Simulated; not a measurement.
# BP (F-43m): Sb_B, q = −1

Wanted: the geometry of Sb_B at charge −1 in BP (F-43m), and the states that it brings. We take a cell of 54 host atoms with 1 B taken out and 1 Sb put in.

Main program and level: unnamed code; plane-wave PAW DFT, r2SCAN; relaxation and single points of a defect supercell at fixed charge in a uniform background.

### Step 1. The starting structure

The cell holds 54 atoms: 26 B, 27 P and 1 Sb. Its edges and angles: a = 9.623 Å, b = 9.623 Å, c = 9.623 Å, α = 60.0°, β = 60.0°, γ = 60.0°. It derives from BP (space group F-43m). Nearest the centre at fractional (0.667, 0.333, 0.667): Sb47 at 0.00 Å, P22 at 1.96 Å, P40 at 1.96 Å, P24 at 1.96 Å, P28 at 1.96 Å, B41 at 3.21 Å, B35 at 3.21 Å, B29 at 3.21 Å. The cell carries charge −1.

Structure file:

```xyz
54
Lattice="0.0000 6.8046 6.8046 6.8046 0.0000 6.8046 6.8046 6.8046 0.0000" Properties=species:S:1:pos:R:3 pbc="T T T"
B     0.0000    0.0000    0.0000
P     3.4023    3.4023    3.4023
B     2.2682    2.2682    0.0000
P     5.6705    5.6705    3.4023
B     4.5364    4.5364    0.0000
P     7.9386    7.9386    3.4023
B     2.2682    0.0000    2.2682
P     5.6705    3.4023    5.6705
B     4.5364    2.2682    2.2682
P     7.9386    5.6705    5.6705
B     6.8046    4.5364    2.2682
P    10.2068    7.9386    5.6705
B     4.5364    0.0000    4.5364
P     7.9386    3.4023    7.9386
B     6.8046    2.2682    4.5364
P    10.2068    5.6705    7.9386
B     9.0727    4.5364    4.5364
P    12.4750    7.9386    7.9386
B     0.0000    2.2682    2.2682
P     3.4023    5.6705    5.6705
B     2.2682    4.5364    2.2682
P     5.6705    7.9386    5.6705
B     4.5364    6.8046    2.2682
P     7.9386   10.2068    5.6705
B     2.2682    2.2682    4.5364
P     5.6705    5.6705    7.9386
B     4.5364    4.5364    4.5364
P     7.9386    7.9386    7.9386
B     6.8046    6.8046    4.5364
P    10.2068   10.2068    7.9386
B     4.5364    2.2682    6.8046
P     7.9386    5.6705   10.2068
B     6.8046    4.5364    6.8046
P    10.2068    7.9386   10.2068
B     9.0727    6.8046    6.8046
P    12.4750   10.2068   10.2068
B     0.0000    4.5364    4.5364
P     3.4023    7.9386    7.9386
B     2.2682    6.8046    4.5364
P     5.6705   10.2068    7.9386
B     4.5364    9.0727    4.5364
P     7.9386   12.4750    7.9386
B     2.2682    4.5364    6.8046
P     5.6705    7.9386   10.2068
B     4.5364    6.8046    6.8046
P     7.9386   10.2068   10.2068
Sb    6.8046    9.0727    6.8046
P    10.2068   12.4750   10.2068
B     4.5364    4.5364    9.0727
P     7.9386    7.9386   12.4750
B     6.8046    6.8046    9.0727
P    10.2068   10.2068   12.4750
B     9.0727    9.0727    9.0727
P    12.4750   12.4750   12.4750
```

Screening for the image-charge correction: ε∞ = 9.31, ε0 = 9.42, computed on the host (DFPT, PBEsol, on the r2SCAN cell), and a cell off the functional's own equilibrium shifts the ionic part.

The cell's shortest repeat is 9.6 Å.

The total moment is held at 1 μB.

### Step 2. Geometry, r2SCAN

Random displacements of about 0.05 Å break the site symmetry at the start, so that the relaxation can reach a distorted minimum if there is one. Forces are taken on a 2×2×2 shifted mesh. The cell holds 1 electron more than the neutral one, with a uniform background that keeps it neutral on the whole. The electron count is odd, so at least one spin is unpaired; this run locks the moment at 1 μB.

qm1_M1.relax/input.yaml

```yaml
crystal:
  lattice:
    - [0.0, 2.26818541, 2.26818541]
    - [2.26818541, 0.0, 2.26818541]
    - [2.26818541, 2.26818541, 0.0]
  atoms:
    - { symbol: B, position: [0.0, 0.0, 0.0] }
    - { symbol: P, position: [0.75, 0.75, 0.75] }
  supercell: [3, 3, 3]
  defects: [{ substitution: { at: 46, symbol: Sb } }]
total_charge: -1
basis:
  ecutwfc: 500
  xc_grid: 2
hamiltonian:
  xc: r2scan
  pseudopotentials: { kind: paw, paw: { folder: soft_1 } }
kpoints:
  mp_grid: { grid: [2, 2, 2], shift: [0.5, 0.5, 0.5] }
magnetization:
  spin_polarized: true
  initial_magnetization: 1
  spin_locking: { lock_magnetization: hard }
scf:
  occupations: { method: fixed }
  max_iter: 100
output:
  forces: true
  charged_corrections: { epsilon: 9.31, static_epsilon: 9.42 }
relax:
  f_tol: 0.02
  max_steps: 80
  random_displacement: { amplitude: 0.05, seed: 2409 }
checkpoint:
  write: "../qm1_M1.relax.run"
  compress: false
  write_wavefunctions: true
  write_every: 100000
```

Run with:

```
$ dft run input.yaml --threads 4 --pin off --max-ram 7536MiB --backend cpu --events-out ev --progress --plain --runs-dir out
```

Numbers of over 12 decimals in the logs are rounded to 6 here.

Output:

```text
[... repeated set-up lines and file paths are left out, and long positions are rounded to six places ...]
Warning: This run holds its total moment fixed (magnetization.spin_locking.lock_magnetization: hard) and mixes its density by anderson or broyden (scf.mixing.algorithm, typed or taken by auto). [...]
Engine: dft, x86_64-unknown-linux-gnu
Pseudopotentials: kind: paw
Pseudopotential: B, paw, valence charge 3, recommended cutoff 500 eV (meta_gga), soft_1/B.paw
Pseudopotential: P, paw, valence charge 5, recommended cutoff 500 eV (meta_gga), soft_1/P.paw
Pseudopotential: Sb, paw, valence charge 15, recommended cutoff 500 eV (meta_gga), soft_1/Sb.paw
Functional definition: r2SCAN
  parameter k0 = 0.174
  parameter k1 = 0.065
  parameter a1 = 4.9479
  exchange = r2scan_x(k0 = k0, k1 = k1, a1 = a1)
  correlation = r2scan_c
Crystal: 54 atoms, lattice volume = 630.129 Å³
Basis set: ecut = 500 eV, 16049 PW (Γ), exchange–correlation on 144×144×144 points (8 copies of the dense FFT grid, shifted against one another)
Bands: 169, of which v1, the nominal top of the filled ones, is band 115 counted from 1 (114 counted from 0)
Symmetry: 1 space group operations
k-points: 4 of 8 (time reversal used)
Non-local potential: B, projectors of the file, l = 0: 2, l = 1: 2, l = 2: 1
Non-local potential: P, projectors of the file, l = 0: 2, l = 1: 2, l = 2: 1
Non-local potential: Sb, projectors of the file, l = 0: 2, l = 1: 2, l = 2: 2, l = 3: 1
PAW form: soft (Blöchl's): semilocal exchange-correlation on the pseudo side does not see the compensation charge
PAW frozen core: B, regenerated for the run's functional (the file was generated under x = pbe(κ = 0.804, μ = 0.219515), c = pbe(β = 0.066725))
PAW frozen core: P, regenerated for the run's functional (the file was generated under x = pbe(κ = 0.804, μ = 0.219515), c = pbe(β = 0.066725))
PAW frozen core: Sb, regenerated for the run's functional (the file was generated under x = pbe(κ = 0.804, μ = 0.219515), c = pbe(β = 0.066725))
PAW one-centre angular grid: B, 302 points (default); XC on 223 of its mesh's 2233 points in the sphere
PAW one-centre angular grid: P, 302 points (default); XC on 160 Gauss nodes
PAW one-centre angular grid: Sb, 590 points (default); XC on 160 Gauss nodes
Initial density: superposition of atomic densities (chi_scale 0.1, normalization cell)
Starting moments: Σ|m| = 1 μB on 54 of 54 sites
Initial wavefunctions: pseudopotential atomic-orbital guess
Functional: x = r2scan, c = r2scan; τ floored in thin density (d = 2e-4 eV/Å³)
SCF iter   1: F=—  HF=-31074.205746 eV  |F-HF|=—  |Δ(HF+E_count)|=         —  Δρ=4.24e-2 (↑4.19e-2 ↓4.24e-2)  dr2=5.10e1  dr2_τ=1.42e0  dr2_m=2.25e-3  M=1.000 μB ∫|m|=1.000 μB  β_m=1.20  ethr=3.10e-3  ⟨swp⟩=6.8  Hψ=5264  notcnv=0  defer=400
preconditioner: auto → Resta (q_TF=auto, 2.305 Å⁻¹)  ε∞=4.5  [insulator: Δε(μ)=0.034 eV  Ē_g=11.684 eV  n_scr=136 (ndim 8)  ℏωp=21.9 eV  f_vac=0.000  ε∞_Penn≈4.5]
spin=Collinear: Resta preconditioning applied to the charge; magnetization (m = ρ↑ − ρ↓) channel mixes plain (no charge-response kernel on spin).
SCF iter   2: F=—  HF=-31067.799763 eV  |F-HF|=—  |Δ(HF+E_count)|=    6.41e0  Δρ=2.92e-2 (↑2.92e-2 ↓2.92e-2)  dr2=2.24e1  dr2_τ=4.83e-2  dr2_m=4.03e-4  M=1.000 μB ∫|m|=1.006 μB  β_m=1.20  ethr=3.10e-3  ⟨swp⟩=3.2  Hψ=2134  notcnv=0  defer=405  κ⁻¹=1.0e0(r=1)
SCF iter   3: F=—  HF=-31064.483874 eV  |F-HF|=—  |Δ(HF+E_count)|=    3.32e0  Δρ=1.06e-2 (↑1.06e-2 ↓1.06e-2)  dr2=2.61e0  dr2_τ=1.01e-2  dr2_m=1.21e-4  M=1.000 μB ∫|m|=1.035 μB  β_m=1.20  ethr=3.10e-3  ⟨swp⟩=4.2  Hψ=1966  notcnv=0  defer=411  κ⁻¹=5.9e-2(r=2)
SCF iter   4: F=—  HF=-31064.367655 eV  |F-HF|=—  |Δ(HF+E_count)|=   1.16e-1  Δρ=5.32e-3 (↑5.29e-3 ↓5.32e-3)  dr2=7.66e-1  dr2_τ=2.16e-3  dr2_m=3.56e-5  M=1.000 μB ∫|m|=1.032 μB  β_m=1.20  ethr=1.14e-3  ⟨swp⟩=2.1  Hψ=1548  notcnv=0  defer=417  κ⁻¹=8.6e-3(r=3)
SCF iter   5: F=—  HF=-31064.338767 eV  |F-HF|=—  |Δ(HF+E_count)|=   2.89e-2  Δρ=1.12e-3 (↑1.10e-3 ↓1.12e-3)  dr2=3.67e-2  dr2_τ=4.94e-4  dr2_m=5.74e-5  M=1.000 μB ∫|m|=1.021 μB  β_m=1.20  ethr=3.35e-4  ⟨swp⟩=3.9  Hψ=1904  notcnv=0  defer=420  κ⁻¹=1.6e-4(r=4)
SCF iter   6: F=—  HF=-31064.341297 eV  |F-HF|=—  |Δ(HF+E_count)|=   2.53e-3  Δρ=7.53e-4 (↑7.51e-4 ↓7.53e-4)  dr2=1.26e-2  dr2_τ=9.49e-5  dr2_m=2.61e-5  M=1.000 μB ∫|m|=1.025 μB  β_m=1.20  ethr=1.60e-5  ⟨swp⟩=4.0  Hψ=1906  notcnv=0  defer=420  κ⁻¹=1.0e-4(r=5)
SCF iter   7: F=—  HF=-31064.343544 eV  |F-HF|=—  |Δ(HF+E_count)|=   2.25e-3  Δρ=3.82e-4 (↑3.82e-4 ↓3.75e-4)  dr2=1.80e-3  dr2_τ=4.87e-5  dr2_m=3.50e-6  M=1.000 μB ∫|m|=1.024 μB  β_m=1.20  ethr=5.49e-6  ⟨swp⟩=3.8  Hψ=2305  notcnv=0  defer=420  κ⁻¹=2.6e-5(r=6)
SCF iter   8: F=—  HF=-31064.344205 eV  |F-HF|=—  |Δ(HF+E_count)|=   6.62e-4  Δρ=1.44e-4 (↑1.37e-4 ↓1.44e-4)  dr2=2.66e-4  dr2_τ=4.56e-6  dr2_m=2.47e-6  M=1.000 μB ∫|m|=1.024 μB  β_m=1.20  ethr=7.87e-7  ⟨swp⟩=2.5  Hψ=2250  notcnv=0  defer=420  κ⁻¹=6.6e-6(r=7)
SCF iter   9: F=—  HF=-31064.344380 eV  |F-HF|=—  |Δ(HF+E_count)|=   1.74e-4  Δρ=2.85e-5 (↑2.49e-5 ↓2.85e-5)  dr2=1.68e-5  dr2_τ=3.45e-7  dr2_m=6.16e-7  M=1.000 μB ∫|m|=1.024 μB  β_m=1.20  ethr=1.16e-7  ⟨swp⟩=2.1  Hψ=1847  notcnv=0  defer=420  κ⁻¹=1.0e-6(r=8)
SCF iter  10: F=—  HF=-31064.344381 eV  |F-HF|=—  |Δ(HF+E_count)|=   1.06e-6  Δρ=1.41e-5 (↑1.28e-5 ↓1.41e-5)  dr2=3.16e-6  dr2_τ=1.41e-7  dr2_m=9.67e-8  M=1.000 μB ∫|m|=1.024 μB  β_m=1.20  ethr=4.37e-9  ⟨swp⟩=5.9  Hψ=4163  notcnv=0  κ⁻¹=2.7e-7(r=8)
SCF iter  11: F=-31064.344378 eV  HF=-31064.344379 eV  |F-HF|=9.24e-7  |Δ(HF+E_count)|=   1.45e-6  Δρ=7.78e-6 (↑7.78e-6 ↓7.49e-6)  dr2=1.02e-6  dr2_τ=4.64e-8  dr2_m=8.34e-9  M=1.000 μB ∫|m|=1.024 μB  ethr=1.38e-9  ⟨swp⟩=4.4  Hψ=4055  notcnv=0
SCF 1 converged in 11 iterations: F = -31064.344378 eV  dr2 = 1.02e-6
  greatest PAW one-centre occupation: 0.995 electrons in one spin orbital (limit 2), on the Sb atom at site 46 (counted from 0), in its partial waves of l = 2
relax step   1: F+E_penalty+E_count = -31064.34437821 eV  Δ(F+E_penalty+E_count) = +0.000e0 eV  max|allowed force component| = 9.945e0 eV/Å  Δτ_max = 0.0000 Å  (11 SCF iters, dr2 threshold 1.00e-5 eV, accepted)
[... the SCF cycles and remarks between the steps are left out from here to the last step ...]
relax step   2: F+E_penalty+E_count = -31071.68429550 eV  Δ(F+E_penalty+E_count) = -7.340e0 eV  max|allowed force component| = 3.509e0 eV/Å  Δτ_max = 0.1933 Å  (8 SCF iters, dr2 threshold 1.00e-4 eV, accepted)
[...]
SCF iter   3: F=—  HF=-31074.312996 eV  |F-HF|=—  |Δ(HF+E_count)|=   4.69e-6  Δρ=4.28e-5 (↑4.24e-5 ↓4.28e-5)  dr2=3.68e-5  dr2_τ=6.42e-8  dr2_m=1.83e-8  M=1.000 μB ∫|m|=1.037 μB  β_m=1.20  ethr=5.77e-8  ⟨swp⟩=2.4  Hψ=1297  notcnv=0  defer=408  κ⁻¹=1.2e-1(r=2)
SCF iter   4: F=—  HF=-31074.312778 eV  |F-HF|=—  |Δ(HF+E_count)|=   2.18e-4  Δρ=1.85e-5 (↑1.82e-5 ↓1.85e-5)  dr2=5.97e-6  dr2_τ=1.40e-8  dr2_m=3.75e-8  M=1.000 μB ∫|m|=1.037 μB  β_m=1.20  ethr=1.61e-8  ⟨swp⟩=2.0  Hψ=1874  notcnv=0  defer=401  κ⁻¹=6.6e-3(r=3)
SCF iter   5: F=—  HF=-31074.312780 eV  |F-HF|=—  |Δ(HF+E_count)|=   1.97e-6  Δρ=6.16e-6 (↑5.72e-6 ↓6.16e-6)  dr2=6.34e-7  dr2_τ=2.28e-9  dr2_m=9.37e-9  M=1.000 μB ∫|m|=1.037 μB  β_m=1.20  ethr=2.61e-9  ⟨swp⟩=3.0  Hψ=1885  notcnv=0  defer=401  κ⁻¹=1.2e-3(r=4)
SCF iter   6: F=—  HF=-31074.312781 eV  |F-HF|=—  |Δ(HF+E_count)|=   2.67e-7  Δρ=2.81e-6 (↑2.81e-6 ↓2.74e-6)  dr2=1.72e-7  dr2_τ=7.83e-10  dr2_m=1.44e-9  M=1.000 μB ∫|m|=1.037 μB  β_m=1.20  ethr=2.77e-10  ⟨swp⟩=2.0  Hψ=1779  notcnv=0  defer=401  κ⁻¹=4.2e-4(r=5)
SCF iter   7: F=—  HF=-31074.312781 eV  |F-HF|=—  |Δ(HF+E_count)|=   4.82e-8  Δρ=1.18e-6 (↑1.18e-6 ↓1.08e-6)  dr2=2.36e-8  dr2_τ=1.63e-10  dr2_m=6.27e-10  M=1.000 μB ∫|m|=1.037 μB  β_m=1.20  ethr=4.37e-11  ⟨swp⟩=5.0  Hψ=4058  notcnv=0  κ⁻¹=5.2e-5(r=6)
SCF iter   8: F=-31074.312781 eV  HF=-31074.312781 eV  |F-HF|=1.78e-9  |Δ(HF+E_count)|=   1.34e-8  Δρ=5.59e-7 (↑5.45e-7 ↓5.59e-7)  dr2=6.21e-9  dr2_τ=3.80e-11  dr2_m=6.65e-11  M=1.000 μB ∫|m|=1.037 μB  ethr=1.03e-11  ⟨swp⟩=4.0  Hψ=3322  notcnv=0
SCF 42 converged in 8 iterations: F = -31074.312781 eV  dr2 = 6.21e-9
relax step  42: F+E_penalty+E_count = -31074.31278075 eV  Δ(F+E_penalty+E_count) = -9.311e-5 eV  max|allowed force component| = 9.724e-3 eV/Å  Δτ_max = 0.0088 Å  (8 SCF iters, accepted)
NSCF: frozen V_eff on 4 k-points
the band table was solved once a step of the walk had ended and its energy, with any forces and stress, was formed, with the checks that follow a solve (7939 applications of the Hamiltonian). They found nothing against the state; [...]
iter 1 solved again at ethr=2.72e-12 eV; its pass at ethr=3.10e-3 eV (dr2=6.23e-9 eV) is discarded
SCF iter   1: F=—  HF=-31074.312781 eV  |F-HF|=—  |Δ(HF+E_count)|=         —  Δρ=5.59e-7 (↑5.45e-7 ↓5.59e-7)  dr2=6.22e-9  dr2_τ=3.81e-11  dr2_m=6.66e-11  M=1.000 μB ∫|m|=1.037 μB  β_m=1.20  ethr=2.72e-12  ⟨swp⟩=1.2  Hψ=3778  notcnv=0
SCF iter   2: F=-31074.312781 eV  HF=-31074.312781 eV  |F-HF|=1.51e-9  |Δ(HF+E_count)|=   1.26e-9  Δρ=4.13e-7 (↑4.13e-7 ↓4.13e-7)  dr2=3.40e-9  dr2_τ=1.43e-11  dr2_m=3.65e-12  M=1.000 μB ∫|m|=1.037 μB  ethr=2.72e-12  ⟨swp⟩=3.0  Hψ=2309  notcnv=0
SCF 43 converged in 2 iterations: F = -31074.312781 eV  dr2 = 3.40e-9
NSCF: frozen V_eff on 4 k-points
the band table was solved once a step of the walk had ended and its energy, with any forces and stress, was formed, with the checks that follow a solve (4945 applications of the Hamiltonian). They found nothing against the state; [...]
SCF converged after 2 iterations
Stability not checked: this state was not tested for a lower state beside it, because the mixer in use, unlike msr1, does not test its closes by its own steps (another_mixer; see scf.mixing.algorithm and scf.lower_state_search)
Magnetization: 1.0000 μB (115.0000 up, 114.0000 down)
Absolute magnetization: 1.0388 μB (∫|ρ↑−ρ↓|, with the PAW one-centre terms)
Spin contamination: 0.0070 ħ² per cell (⟨S²⟩ above its minimum at these occupations)
Per-site moments (μB) at R_I (Å): [(0.00336402, 0.808470), (0.00517133, 0.793269), (0.00220786, 0.809161), [... 51 left out ...]
Free energy (F): -31074.312781 eV
Harris-Foulkes:  -31074.312781 eV  (|F-HF|=1.51e-9)
Internal energy: -31074.312781 eV  (E = F + TS)
E sigma→0 (E₀):  -31074.312781 eV
Fermi energy:    11.503168 (↑ 11.691814, ↓ 11.061250) eV
--- Per-component energies (eV) ---
  E_band       = 423.777085
  E_kinetic    = 3425.805949
  E_local      = -3489.578145  (includes V_loc(G=0)·N_el)
  E_nonlocal   = 1439.905185
  E_hartree    = 1292.698645
  E_xc         = -2822.504782
  E_vxc        = -3030.100672  (∫ρ·V_xc dr)
  E_paw        = -21922.310426  (= ΣΔE_a)
  E_vpaw       = -646.720698  (= ΣTr[D̂ρ^β])
  E_aug_tail   = 0.000049  (compensation charges beyond the density's cutoff)
  E_vtau       = 139.067954  (kinetic-family band-sum trace: ∫τ·v_τ [+ j·A + Jᵃ·Aᵃ] dr)
  E_ewald      = -8995.903075
  E_core_change = -2.426181  (= ΣΔE_core)
  E_smearing   = -0.000000  (= −TS)
  E_closure    = 0.000000  (closes the sum)
  E_deformation_potential = -16.750506  (in the stress; not in F)
  Σ components = -31074.312781   (vs F -31074.312781, Δ=0.00e0)
--- Forces (eV/Å), atoms counted from 1 ---
  atom   1  B      0.00016843     0.00103048     0.00061522
  atom   2  P      0.00185908    -0.00229082     0.00037232
  [... 19 atoms left out ...]
  atom  22  P     -0.00020830     0.00251565     0.00431871
  [... 1 atom left out ...]
  atom  24  P     -0.00039343    -0.00095038     0.00189447
  atom  25  B      0.00258035     0.00009090    -0.00220667
  [... 2 atoms left out ...]
  atom  28  P      0.00017934    -0.00001165     0.00111856
  atom  29  B     -0.00012095     0.00257436     0.00281853
  [... 5 atoms left out ...]
  atom  35  B      0.00019976    -0.00105189    -0.00095612
  [... 4 atoms left out ...]
  atom  40  P     -0.00148933    -0.00465586    -0.00352031
  atom  41  B      0.00005735    -0.00032286     0.00193659
  [... 3 atoms left out ...]
  atom  45  B      0.00196816     0.00136397    -0.00073437
  [... 1 atom left out ...]
  atom  47  Sb    -0.00885015    -0.00960402    -0.00381523
  [... 7 atoms left out ...]
  max |Σ_I F_I| component: 6.83e-3 eV/Å
--- Charged-cell corrections in eV (Makov–Payne, q = -1.000 e, ε = 9.420) ---
  F (periodic)     = -31074.312781  (uncorrected; the corrections below are reported, never added to it)
  E_corr1          = +0.257494  (monopole, q²α_M/2εL)
  F Makov-Payne    = -31074.055287  (F + E_corr1; no measured alignment; for a localised charge, not one spread in a band: unchecked)
  no potential alignment in this run, which stands beside a crystal: run the host's input off dft write-host-input, and read the two finished runs by dft place-levels (neither reads a slab, a wire or a sheet, whose cell leaves a vacuum)
--- Band table (eV; the first three rows and the last of 8) ---
  k-point 0 ↑: bands = ["-20.1696", "-20.1688", "-20.1270", "-20.0979", [... 161 left out ...] "16.0896", "16.1050", "16.9658", "17.0708"]
  k-point 1 ↑: bands = ["-20.1696", "-20.1688", "-20.1270", "-20.0979", [... 161 left out ...] "16.0850", "16.1368", "16.1876", "16.2444"]
  [... further k-points left out ...]
--- Relaxed structure (42 steps of the walk, 37 accepted, 0 SCFs on fresh bases) ---
  F+E_penalty+E_count = -31074.31278075 eV   max|allowed force component| = 9.724e-3 eV/Å
  atoms:
    - { symbol: B, position: [-0.001451, 0.000316, 0.000513] }
    - { symbol: P, position: [0.249201, 0.250416, 0.249356] }
    [... 19 atoms left out ...]
    - { symbol: P, position: [0.566031, 0.237904, 0.570820] }
    [... 1 atom left out ...]
    - { symbol: P, position: [0.565059, 0.236573, 0.960124] }
    - { symbol: B, position: [0.326118, 0.335047, 0.003892] }
    [... 2 atoms left out ...]
    - { symbol: P, position: [0.565113, 0.627057, 0.569536] }
    - { symbol: B, position: [0.325971, 0.335378, 0.668273] }
    [... 5 atoms left out ...]
    - { symbol: B, position: [0.326128, 0.671009, 0.667937] }
    [... 4 atoms left out ...]
    - { symbol: P, position: [0.995120, 0.223269, 0.556179] }
    - { symbol: B, position: [0.665144, -0.004350, 0.667502] }
    [... 3 atoms left out ...]
    - { symbol: B, position: [0.665157, 0.334589, 0.328560] }
    [... 1 atom left out ...]
    - { symbol: Sb, position: [0.686880, 0.327768, 0.660861] }
    [... 7 atoms left out ...]
```

The job ended after 19 min (4 threads of Intel Xeon Platinum 8488C (Sapphire Rapids), shared host; peak memory 3.7 GiB).

Relaxation path (22 of 42):

```csv
step,energy less that of the first step (eV),largest force component (eV/Å)
1,0.0000,9.9448
3,-9.9230,0.3256
5,-9.9604,0.0304
7,-9.9613,0.0257
9,-9.9614,0.0066
11,-9.9615,0.0036
13,-9.9615,0.0021
15,-9.9610,0.1141
17,-9.9615,0.0151
19,-9.9616,0.0245
21,-9.9617,0.0288
22,-9.9617,0.0307
24,-9.9618,0.0339
26,-9.9619,0.0380
28,-9.9621,0.0441
30,-9.9625,0.0538
32,-9.9632,0.0659
34,-9.9644,0.0710
36,-9.9448,0.2234
38,-9.9679,0.0336
40,-9.9673,0.0816
42,-9.9684,0.0097
```

Relaxation steps 15, 36, 37, 39, 40 were tried and not accepted.

The atoms that moved most (Å, from the sites as typed, ahead of the random displacement, the mean shift of all atoms taken out):

```csv
atom,dx,dy,dz,length
P40,-0.367,0.356,0.356,0.623
P24,0.204,0.178,-0.212,0.344
P28,0.203,-0.211,0.177,0.342
P22,-0.168,-0.196,-0.196,0.324
Sb47,-0.078,0.105,0.104,0.167
B5,-0.051,0.046,-0.024,0.073
B9,-0.051,-0.024,0.046,0.073
B11,0.024,0.048,0.048,0.072
```

The largest force component ends at 0.0097 eV/Å, within the tolerance of 0.02 eV/Å. The energy fell by 9.97 eV, counted from the randomly displaced start.

Neighbours of Sb47 at the end:

```csv
atom,distance (Å)
P24,2.359
P28,2.359
P22,2.369
P40,2.422
B11,3.130
B5,3.150
B9,3.151
B43,3.241
B53,3.242
B37,3.258
B51,3.259
B41,3.273
B45,3.274
```

[end of part 1 of 2]

[Logs are printed without paths, hosts, clocks, repeated set-up lines and the standing remarks that a program may print on its own settings, such as how far it seeks lower states.]

[Hosts, paths, dates, database ids (printed as entryN), source tags and the programs' standing remarks are cut or masked in the printed files.]

[A defect's name tells the site on which it was built; relaxed atoms can leave that site.]

[For some hosts the program warned that the k-mesh of the response run may be too coarse for force constants and the static dielectric constant; such warnings are not shown here.]
